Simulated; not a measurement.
## MnSb (P6_3/mmc): the Drude term of Re ε in the infrared

Re ε of MnSb (P6_3/mmc) along x at low photon energies is read from one computed spectrum; the carriers' damping was typed as γ = 0.05 eV. x, y and z are the Cartesian axes of the input cell.

The structure is hexagonal, space group P6_3/mmc (No. 194). The conventional cell has a = 4.150 Å, b = 4.150 Å, c = 5.780 Å, α = 90.00°, β = 90.00°, γ = 120.00°. Sb on site c has 6 Mn at 2.80 Å as nearest neighbours. Around Mn on site a lie 6 Sb at 2.80 Å and 2 Mn at 2.89 Å.

Method: PBE, independent particles, k-mesh 9×9×6 with interpolation inside its cells, Gaussian parameter 0.1 eV.

Launch of the response step: `dft run input.yaml --threads 4 --pin off --max-ram 8192MiB --backend cpu --events-out ev --progress --plain --runs-dir out`. The run took 3.0 min, on 4 threads of Arm Neoverse V1, with other jobs on the host.

```tsv
photon energy E (eV)	wavelength (µm)	Re ε
0.25	4.96	-278.2
0.30	4.13	-179.8
0.35	3.54	-120.6
0.40	3.10	-83.3
0.50	2.48	-46.1
0.60	2.07	-36.7
0.70	1.77	?
```

A Drude term over a constant background gives Re ε = ε_b − ωp²/(E² + γ²), linear in 1/(E² + γ²).

Working, on the rows shown:

| x = 1/(E² + γ²) (eV⁻²) | y = Re ε |
| --- | --- |
| 15.3846 | -278.2 |
| 10.8108 | -179.8 |
| 8 | -120.6 |
| 6.15385 | -83.3 |
| 3.9604 | -46.1 |
| 2.75862 | -36.7 |

Means: x̄ = 7.8447, ȳ = -124.12. Σ(x − x̄)(y − ȳ) = -2143, Σ(x − x̄)² = 109.5. Slope = -2143 / 109.5 = -19.57; intercept = ȳ − slope · x̄ = 29.432. The line misses the rows shown by at most 12.

Question: Fill in the last column of the withheld row.

Answer: At x = 2.0305 the line gives y = -10.311. The run gave -30.3, so the extrapolation is off by 20, 8 % of the range in the table.

Refitted with all rows, the slope is -18.85 and the intercept 21.53. These give ωp = √(−slope) = 4.34 eV, against 4.73 eV from the program's Fermi-surface sum, and an intercept of 21.5. Taking the program's Drude term off the rows leaves 66 at the lowest energy and 15 at the highest, so the background isn't constant: interband transitions lie in or near the window, and neither fitted number can be trusted. The cell comes from an older database entry, whose edges can be off by a per cent or so. The values come from a sum over the points of one k-mesh and carry its error, which is largest for Fermi-surface quantities. Spin-orbit coupling is left out.

[Logs are printed without paths, hosts, clocks, repeated set-up lines and the standing remarks that a program may print on its own settings, such as how far it seeks lower states.]
